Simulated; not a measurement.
# The false plateau in GW convergence: GaSb (F-43m)

Aim: vary empty bands and screening cutoff apart and together in G0W0 on GaSb (F-43m).

Method: G0W0 on r2SCAN, plane waves, PAW; PAW set soft_1.

The database entry behind the starting cell differs from later determinations by our own check (about 0.4 % long), so it need not match the best structure at ambient conditions.

### 1. The structure

It takes space group F-43m (No. 216, cubic). Conventional cell: a = 6.118 Å, b = 6.118 Å, c = 6.118 Å, α = 90.00°, β = 90.00°, γ = 90.00°. Nearest to Ga lie 4 Sb at 2.65 Å. Sb has 4 Ga at 2.65 Å nearest. Farther neighbours are not listed.

The cell and positions come from the Crystallography Open Database and are kept as given unless a step says otherwise. Spin-orbit coupling is left out unless a step names it.

### 2. 45 empty bands, screening to 50 eV

Now the one-shot GW correction: screening in the RPA, then the self-energy of the levels asked for. This step takes PAW set soft_1 files.

input.yaml reads:

```yaml
crystal:
  lattice:
    - [0.0, 3.059, 3.059]
    - [3.059, 0.0, 3.059]
    - [3.059, 3.059, 0.0]
  atoms:
    - { symbol: Ga, position: [0.0, 0.0, 0.0] }
    - { symbol: Sb, position: [0.25, 0.25, 0.25] }
kpoints:
  mp_grid: { grid: [4, 4, 4] }
hamiltonian:
  xc: r2scan
  pseudopotentials: { kind: paw, paw: { folder: soft_1 } }
scf:
  occupations: { method: fixed }
gw:
  n_empty_bands: 45
  ecut_chi: 50
  qp_bands: [v2, c2]
  qp_kpoints: band_edges
  screening: { model: contour_deformation }
```

Started as:

```console
> dft run input.yaml --threads 3 --pin off --max-ram 92160MiB --backend cuda --events-out ev --progress --plain --runs-dir out --devices 1 --max-vram 13GiB
```

Numbers of over 12 decimals in the logs are rounded to 6 here.

Log:

```text
GPUs: using 1 of 1 available (devices: 1).
Engine: dft, x86_64-unknown-linux-gnu
Pseudopotentials: kind: paw
Pseudopotential: Ga, paw, valence charge 13, recommended cutoff 500 eV (meta_gga), soft_1/Ga.paw
Pseudopotential: Sb, paw, valence charge 15, recommended cutoff 500 eV (meta_gga), soft_1/Sb.paw
Functional definition: r2SCAN
  parameter k0 = 0.174
  parameter k1 = 0.065
  parameter a1 = 4.9479
  exchange = r2scan_x(k0 = k0, k1 = k1, a1 = a1)
  correlation = r2scan_c
device memory: the entry about to start is reckoned to put 1.4 GiB on a device that reports 50.8 GiB free (of which the cap on the GPU budget leaves the run 13.0 GiB)
GPU FFT provider: cuFFT
GPU libraries: cuBLAS 13.8.2, cuFFT 12.4.0, cuSOLVER 12.3.4
Crystal: 2 atoms, lattice volume = 57.249 Å³
Basis set: ecut = 500 eV, 1459 PW (Γ), exchange–correlation on 128×128×128 points (64 copies of the dense FFT grid, shifted against one another)
Bands: 18, of which v1, the nominal top of the filled ones, is band 14 counted from 1 (13 counted from 0)
Symmetry: 24 space group operations
Space group: F-43m (ITA 216), of the structure as read, at distance tolerance 3.9e-5 Å
k-points: 8 of 64 (time reversal used)
Non-local potential: Ga, projectors of the file, l = 0: 2, l = 1: 2, l = 2: 3, l = 3: 1
Non-local potential: Sb, projectors of the file, l = 0: 2, l = 1: 2, l = 2: 2, l = 3: 1
PAW form: soft (Blöchl's): semilocal exchange-correlation on the pseudo side does not see the compensation charge
PAW frozen core: Ga, regenerated for the run's functional (the file was generated under x = pbe(κ = 0.804, μ = 0.219515), c = pbe(β = 0.066725))
PAW frozen core: Sb, regenerated for the run's functional (the file was generated under x = pbe(κ = 0.804, μ = 0.219515), c = pbe(β = 0.066725))
PAW one-centre angular grid: Ga, 590 points (default); XC on 160 Gauss nodes
PAW one-centre angular grid: Sb, 590 points (default); XC on 160 Gauss nodes
Initial density: superposition of atomic densities (chi_scale 0.1, normalization cell, long waves kept (reshape's long-wave potential 0.00 eV rms))
Initial wavefunctions: pseudopotential atomic-orbital guess
GPU buffer pool allocated for 32768 grid points (all kernels)
GPU transforms: local potential and band sums: pruned to the plane-wave sphere, on 32×32×32
Functional: x = r2scan, c = r2scan; τ floored in thin density (d = 2e-4 eV/Å³)
iter 1 solved again at ethr=1.86e-3 eV; its pass at ethr=3.10e-3 eV (dr2=5.21e-1 eV) is discarded
SCF iter   1: F=—  HF=-10289.702810 eV  |F-HF|=—  |Δ(HF+E_count)|=         —  Δρ=3.85e-2  dr2=5.19e-1  dr2_τ=5.50e-3  ethr=1.86e-3  ⟨swp⟩=1.0  Hψ=846  notcnv=0  defer=8
preconditioner: auto → none  [insulator: Δε(μ)=0.161 eV  Ē_g=15.509 eV  n_scr=14 (ndim 8)  ℏωp=20.8 eV  f_vac=0.007  ε∞_Penn≈2.8]
SCF iter   2: F=—  HF=-10289.739775 eV  |F-HF|=—  |Δ(HF+E_count)|=   3.70e-2  Δρ=1.79e-2  dr2=9.67e-2  dr2_τ=9.70e-4  ethr=1.85e-3  ⟨swp⟩=2.9  Hψ=224  notcnv=0  defer=8
SCF iter   3: F=—  HF=-10289.771728 eV  |F-HF|=—  |Δ(HF+E_count)|=   3.20e-2  Δρ=7.49e-3  dr2=2.68e-2  dr2_τ=1.47e-4  ethr=3.45e-4  ⟨swp⟩=2.2  Hψ=249  notcnv=0  defer=11
SCF iter   4: F=—  HF=-10289.758665 eV  |F-HF|=—  |Δ(HF+E_count)|=   1.31e-2  Δρ=7.61e-4  dr2=1.52e-4  dr2_τ=5.16e-6  ethr=9.56e-5  ⟨swp⟩=3.0  Hψ=267  notcnv=0  defer=12
SCF iter   5: F=—  HF=-10289.758753 eV  |F-HF|=—  |Δ(HF+E_count)|=   8.82e-5  Δρ=3.39e-4  dr2=2.38e-5  dr2_τ=5.14e-7  ethr=5.42e-7  ⟨swp⟩=2.0  Hψ=263  notcnv=0  defer=12
SCF iter   6: F=—  HF=-10289.758761 eV  |F-HF|=—  |Δ(HF+E_count)|=   8.10e-6  Δρ=3.93e-5  dr2=5.75e-7  dr2_τ=1.01e-8  ethr=8.48e-8  ⟨swp⟩=2.0  Hψ=256  notcnv=0  defer=7
SCF iter   7: F=-10289.758762 eV  HF=-10289.758762 eV  |F-HF|=2.49e-8  |Δ(HF+E_count)|=   1.80e-7  Δρ=1.10e-5  dr2=3.85e-8  dr2_τ=7.07e-10  ethr=3.57e-10  ⟨swp⟩=6.2  Hψ=679  notcnv=0
SCF 1 converged in 7 iterations: F = -10289.758762 eV  dr2 = 3.85e-8
[...]
NSCF: frozen V_eff on 1 k-points
SCF converged after 7 iterations
Free energy (F): -10289.758762 eV
Harris-Foulkes:  -10289.758762 eV  (|F-HF|=2.49e-8)
Internal energy: -10289.758762 eV  (E = F + TS)
E sigma→0 (E₀):  -10289.758762 eV
Fermi energy:    7.663936 eV
--- Per-component energies (eV) ---
  E_band       = -275.260004
  E_kinetic    = 274.057263
  E_local      = -3383.442115  (includes V_loc(G=0)·N_el)
  E_nonlocal   = 300.372789
  E_hartree    = 1736.095601
  E_xc         = -146.965772
  E_vxc        = -151.234359  (∫ρ·V_xc dr)
  E_paw        = -6575.810460  (= ΣΔE_a)
  E_vpaw       = -795.781692  (= ΣTr[D̂ρ^β])
  E_aug_tail   = 0.000080  (compensation charges beyond the density's cutoff)
  E_vtau       = 8.574566  (kinetic-family band-sum trace: ∫τ·v_τ [+ j·A + Jᵃ·Aᵃ] dr)
  E_ewald      = -2493.919138
  E_core_change = -0.147008  (= ΣΔE_core)
  E_smearing   = -0.000000  (= −TS)
  E_closure    = 0.000000  (closes the sum)
  Σ components = -10289.758762   (vs F -10289.758762, Δ=0.00e0)
--- Band table (eV; the first three rows and the last of 8) ---
  k-point 0: bands = [... 10 lower, -4.2581, 7.6639, 7.6639, 7.6639, 8.1342, 10.6448, 10.6448, 10.6448]
  k-point 1: bands = [... 10 lower, -3.6066, 3.5688, 6.9278, 6.9278, 8.7654, 11.5589, 11.5589, 13.3164]
  k-point 2: bands = [... 10 lower, -2.5328, 1.0898, 6.4499, 6.4499, 8.3563, 11.6825, 11.6825, 14.5714]
  k-point 7: bands = [... 10 lower, -1.5989, 0.7695, 4.1843, 4.4117, 11.6862, 12.2816, 12.4793, 12.7647]
--- G₀W₀: contour deformation, 7 samples at zero and on the imaginary axis and 2 off it, 64 q-points, 45 empty bands' worth ---
  eigenvalues of the whole cell's RPA ε∞ on this k-mesh (on a slab, of 1 + 4πα/V) = 153.7506, 153.7506, 153.7506; static W/v taken at q = 0 is 0.006504
  bands read: the sum over 59 bands ends inside a degenerate multiplet in 3 slots, whose members it reads at an even weight; the widest, k=0: bands 59 to 60 (counted from 1) at 1/2 each
  gw.qp_kpoints: band_edges: 5 of 8 stored k-points solved, in 1 pass; an edge of the gap read off the rows below is read off those points alone
    valence top: of the k-points left out ik 5 came nearest to being solved in a further pass, in band 14 (counted from 1, as in the quasiparticle table): it holds the edge there only if its correction is more favourable than any solved in that band by at least 1.287 eV; those differ by 0.100 eV
    conduction bottom: of the k-points left out ik 4 came nearest to being solved in a further pass, in band 15 (counted from 1, as in the quasiparticle table): it holds the edge there only if its correction is more favourable than any solved in that band by at least 0.920 eV; those differ by 0.522 eV
    ik  band        ε_KS         Σx   Σc(E_QP)       V_xc       Z   E_QP_lin       E_QP  E_QP is
     0    13      7.6639   -15.6564     1.3944   -14.4051  0.7706     7.8065     7.8070  root
     0    14      7.6639   -15.6564     1.3944   -14.4051  0.7706     7.8065     7.8070  root
     0    15      8.1342   -11.6536    -3.4999   -15.8703  0.7726     8.8798     8.8511  root
     0    16     10.6448    -7.5756    -3.7593   -11.6823  0.7586    10.9964    10.9922  root
     1    13      6.9278   -15.1599     1.5237   -13.7553  0.7643     7.0463     7.0467  root
     1    14      6.9278   -15.1599     1.5237   -13.7553  0.7643     7.0463     7.0467  root
     1    15      8.7654    -9.2885    -3.4703   -13.2181  0.7715     9.2376     9.2246  root
     1    16     11.5589    -7.6051    -3.9784   -11.9069  0.7574    11.8862    11.8822  root
     2    13      6.4499   -15.1146     1.7131   -13.5029  0.7590     6.5509     6.5513  root
     2    14      6.4499   -15.1146     1.7131   -13.5029  0.7590     6.5509     6.5513  root
     2    15      8.3563    -9.2640    -3.3738   -13.0602  0.7745     8.7872     8.7788  root
     2    16     11.6825    -6.9979    -4.0344   -11.2547  0.7551    11.9049    11.9049  root
     3    13      5.9226   -14.6626     1.7747   -12.9581  0.7521     5.9928     5.9929  root
     3    14      5.9226   -14.6626     1.7747   -12.9581  0.7521     5.9928     5.9929  root
     3    15      9.1253    -7.4759    -3.4471   -11.1545  0.7730     9.3588     9.3568  root
     3    16     10.7033    -7.7082    -3.8632   -11.8469  0.7620    10.9803    10.9788  root
     6    13      4.9676   -14.5840     2.1634   -12.4640  0.7336     5.0110     5.0111  root
     6    14      4.9676   -14.5840     2.1634   -12.4640  0.7336     5.0110     5.0111  root
     6    15      8.7857    -7.5301    -3.3837   -11.1084  0.7758     8.9816     8.9803  root
     6    16      9.1383    -6.3467    -3.5428    -9.9287  0.7797     9.1775     9.1775  root
```

It took 12 s on 1 × NVIDIA H100 80GB HBM3 (shared by 6 runs) with 3 threads of AMD EPYC 7R13 (Zen 3), shared host; peak memory 1.1 GiB.

Numbers from this step:

```
bands summed                                 : 59
RPA ε∞ on this mesh (eigenvalues)            : 153.8, 153.8, 153.8
plane waves in the screening matrix          : 59
q-points in the mesh                         : 64
G0W0 gap on the mesh                         : 0.9717 eV
k of the valence top                         : 0, 0, 0
k of the conduction bottom                   : 0, 0, -0.5
starting gap on the mesh                     : 0.4703 eV
Z at the valence top                         : 0.7706
Z at the conduction bottom                   : 0.7745
least direct G0W0 gap on the computed points : 1.044 eV
```

The gap on the mesh goes from 0.47 eV to 0.97 eV, a correction of +0.50 eV, though a band edge has moved to another state.

### 3. 238 empty bands, screening to 50 eV

input.yaml: that of step 2 with these lines changed.

```diff
@@ -16,3 +16,3 @@
 gw:
-  n_empty_bands: 45
+  n_empty_bands: 238
   ecut_chi: 50
```

Log:

```text
GPUs: using 1 of 1 available (devices: 1).
[...]
GPU FFT provider: cuFFT
GPU libraries: cuBLAS 13.8.2, cuFFT 12.4.0, cuSOLVER 12.3.4
Crystal: 2 atoms, lattice volume = 57.249 Å³
Basis set: ecut = 500 eV, 1459 PW (Γ), exchange–correlation on 128×128×128 points (64 copies of the dense FFT grid, shifted against one another)
Bands: 18, of which v1, the nominal top of the filled ones, is band 14 counted from 1 (13 counted from 0)
[...]
1    16     11.5589    -7.6051    -4.2302   -11.9069  0.7580    11.6306    11.6304  root
[...]
6    13      4.9676   -14.5840     1.9787   -12.4640  0.7348     4.8255     4.8264  root
     6    14      4.9676   -14.5840     1.9787   -12.4640  0.7348     4.8255     4.8264  root
     6    15      8.7857    -7.5301    -3.6039   -11.1084  0.7762     8.7601     8.7600  root
     6    16      9.1383    -6.3467    -3.7420    -9.9287  0.7800     8.9791     8.9783  root
[key lines of the parts left out:]
SCF converged after 7 iterations
Free energy (F): -10289.758762 eV
Fermi energy:    7.663936 eV
```

Run time: 17 s. Hardware: 1 × NVIDIA H100 80GB HBM3 (shared by 6 runs) with 3 threads; peak memory 1.2 GiB.

This step gave:

| Property | Result |
| --- | --- |
| bands summed | 252 |
| RPA ε∞ on this mesh (eigenvalues) | 154.8, 154.8, 154.8 |
| plane waves in the screening matrix | 59 |
| G0W0 gap on the mesh | 0.9592 eV |
| k of the valence top | 0, 0, 0 |
| k of the conduction bottom | 0, 0, -0.5 |
| starting gap on the mesh | 0.4703 eV |
| least direct G0W0 gap on the computed points | 0.9907 eV |

Against the run with 4×4×4 mesh, 45 empty bands, screening to 50 eV, PAW set soft_1 files, the gap moves by −0.013 eV.

### 4. 129 empty bands, screening to 100 eV

Another rung: the empty bands reach about as high as the screening cutoff, so the two stay in balance.

input.yaml: that of step 3 with these lines changed.

```diff
@@ -16,4 +16,4 @@
 gw:
-  n_empty_bands: 238
-  ecut_chi: 50
+  n_empty_bands: 129
+  ecut_chi: 100
   qp_bands: [v2, c2]
```

Log:

```text
GPUs: using 1 of 1 available (devices: 1).
[...]
GPU FFT provider: cuFFT
GPU libraries: cuBLAS 13.8.2, cuFFT 12.4.0, cuSOLVER 12.3.4
Crystal: 2 atoms, lattice volume = 57.249 Å³
Basis set: ecut = 500 eV, 1459 PW (Γ), exchange–correlation on 128×128×128 points (64 copies of the dense FFT grid, shifted against one another)
Bands: 18, of which v1, the nominal top of the filled ones, is band 14 counted from 1 (13 counted from 0)
[...]
1    16     11.5589    -7.6051    -4.2702   -11.9069  0.7563    11.5905    11.5905  root
[...]
6    13      4.9676   -14.5840     1.8693   -12.4640  0.7328     4.7141     4.7169  root
     6    14      4.9676   -14.5840     1.8693   -12.4640  0.7328     4.7141     4.7169  root
     6    15      8.7857    -7.5301    -3.6257   -11.1084  0.7748     8.7384     8.7383  root
     6    16      9.1383    -6.3467    -3.7416    -9.9287  0.7792     8.9795     8.9787  root
[key lines of the parts left out:]
SCF converged after 7 iterations
Free energy (F): -10289.758762 eV
Fermi energy:    7.663936 eV
```

Run time: 15 s. Hardware: 1 × NVIDIA H100 80GB HBM3 (shared by 6 runs) with 3 threads; peak memory 1.2 GiB.

The G0W0 gap on the mesh is 0.939 eV.

### 5. 675 empty bands, screening to 100 eV

input.yaml: that of step 4 with these lines changed.

```diff
@@ -16,3 +16,3 @@
 gw:
-  n_empty_bands: 129
+  n_empty_bands: 675
   ecut_chi: 100
```

Log:

```text
GPUs: using 1 of 1 available (devices: 1).
[...]
GPU FFT provider: cuFFT
GPU libraries: cuBLAS 13.8.2, cuFFT 12.4.0, cuSOLVER 12.3.4
Crystal: 2 atoms, lattice volume = 57.249 Å³
Basis set: ecut = 500 eV, 1459 PW (Γ), exchange–correlation on 128×128×128 points (64 copies of the dense FFT grid, shifted against one another)
Bands: 18, of which v1, the nominal top of the filled ones, is band 14 counted from 1 (13 counted from 0)
[...]
1    16     11.5589    -7.6051    -4.3739   -11.9069  0.7561    11.4869    11.4867  root
[...]
6    13      4.9676   -14.5840     1.7864   -12.4640  0.7326     4.6283     4.6340  root
     6    14      4.9676   -14.5840     1.7864   -12.4640  0.7326     4.6283     4.6340  root
     6    15      8.7857    -7.5301    -3.7310   -11.1084  0.7749     8.6337     8.6330  root
     6    16      9.1383    -6.3467    -3.8219    -9.9287  0.7792     8.9000     8.8984  root
[key lines of the parts left out:]
SCF converged after 7 iterations
Free energy (F): -10289.758762 eV
Fermi energy:    7.663936 eV
```

Run time: 27 s. Hardware: 1 × NVIDIA H100 80GB HBM3 (shared by 6 runs) with 3 threads; peak memory 1.5 GiB; 23 s of CPU time.

The G0W0 gap on the mesh is 0.819 eV.

### 6. 45 empty bands, screening to 150 eV

input.yaml: that of step 5 with these lines changed.

```diff
@@ -16,4 +16,4 @@
 gw:
-  n_empty_bands: 675
-  ecut_chi: 100
+  n_empty_bands: 45
+  ecut_chi: 150
   qp_bands: [v2, c2]
```

Log:

```text
GPUs: using 1 of 1 available (devices: 1).
[...]
GPU FFT provider: cuFFT
GPU libraries: cuBLAS 13.8.2, cuFFT 12.4.0, cuSOLVER 12.3.4
Crystal: 2 atoms, lattice volume = 57.249 Å³
Basis set: ecut = 500 eV, 1459 PW (Γ), exchange–correlation on 128×128×128 points (64 copies of the dense FFT grid, shifted against one another)
Bands: 18, of which v1, the nominal top of the filled ones, is band 14 counted from 1 (13 counted from 0)
[...]
1    16     11.5589    -7.6051    -3.9698   -11.9069  0.7563    11.8950    11.8908  root
[...]
6    13      4.9676   -14.5840     2.1291   -12.4640  0.7321     4.9767     4.9767  root
     6    14      4.9676   -14.5840     2.1291   -12.4640  0.7321     4.9767     4.9767  root
     6    15      8.7857    -7.5301    -3.3636   -11.1084  0.7749     9.0020     9.0004  root
     6    16      9.1383    -6.3467    -3.5183    -9.9287  0.7792     9.2021     9.2019  root
[key lines of the parts left out:]
SCF converged after 7 iterations
Free energy (F): -10289.758762 eV
Fermi energy:    7.663936 eV
```

It took 14 s on 1 × NVIDIA H100 80GB HBM3 (shared by 6 runs) with 3 threads; peak memory 1.2 GiB.

The G0W0 gap on the mesh is 0.999 eV.

### 7. 238 empty bands, screening to 150 eV

input.yaml: that of step 6 with these lines changed.

```diff
@@ -16,3 +16,3 @@
 gw:
-  n_empty_bands: 45
+  n_empty_bands: 238
   ecut_chi: 150
```

Log:

```text
GPUs: using 1 of 1 available (devices: 1).
[...]
GPU FFT provider: cuFFT
GPU libraries: cuBLAS 13.8.2, cuFFT 12.4.0, cuSOLVER 12.3.4
Crystal: 2 atoms, lattice volume = 57.249 Å³
Basis set: ecut = 500 eV, 1459 PW (Γ), exchange–correlation on 128×128×128 points (64 copies of the dense FFT grid, shifted against one another)
Bands: 18, of which v1, the nominal top of the filled ones, is band 14 counted from 1 (13 counted from 0)
[...]
1    16     11.5589    -7.6051    -4.3599   -11.9069  0.7560    11.5008    11.5007  root
[...]
6    13      4.9676   -14.5840     1.7776   -12.4640  0.7324     4.6194     4.6252  root
     6    14      4.9676   -14.5840     1.7776   -12.4640  0.7324     4.6194     4.6252  root
     6    15      8.7857    -7.5301    -3.7029   -11.1084  0.7746     8.6615     8.6611  root
     6    16      9.1383    -6.3467    -3.8042    -9.9287  0.7790     8.9175     8.9161  root
[key lines of the parts left out:]
SCF converged after 7 iterations
Free energy (F): -10289.758762 eV
Fermi energy:    7.663936 eV
```

Wall time 20 s (1 × NVIDIA H100 80GB HBM3 (shared by 6 runs) with 3 threads); peak memory 1.3 GiB; 9.9 s of CPU time.

The G0W0 gap on the mesh is 0.869 eV.

(Part 1 of 2 ends here.)

[Paths, hosts, dates, memory and timing lines, banners, echoed tables and standing remarks are left out of the program output.]

[Logs are printed without paths, hosts, clocks, repeated set-up lines and the standing remarks that a program may print on its own settings, such as how far it seeks lower states.]

[Runs of the session that timed out or met a known fault of the program may be left out.]

[Cells called generated may have been cut or substituted from an entry of the Crystallography Open Database or the Materials Project.]

[Hosts, paths, dates, database ids (printed as entryN), source tags and the programs' standing remarks are cut or masked in the printed files.]
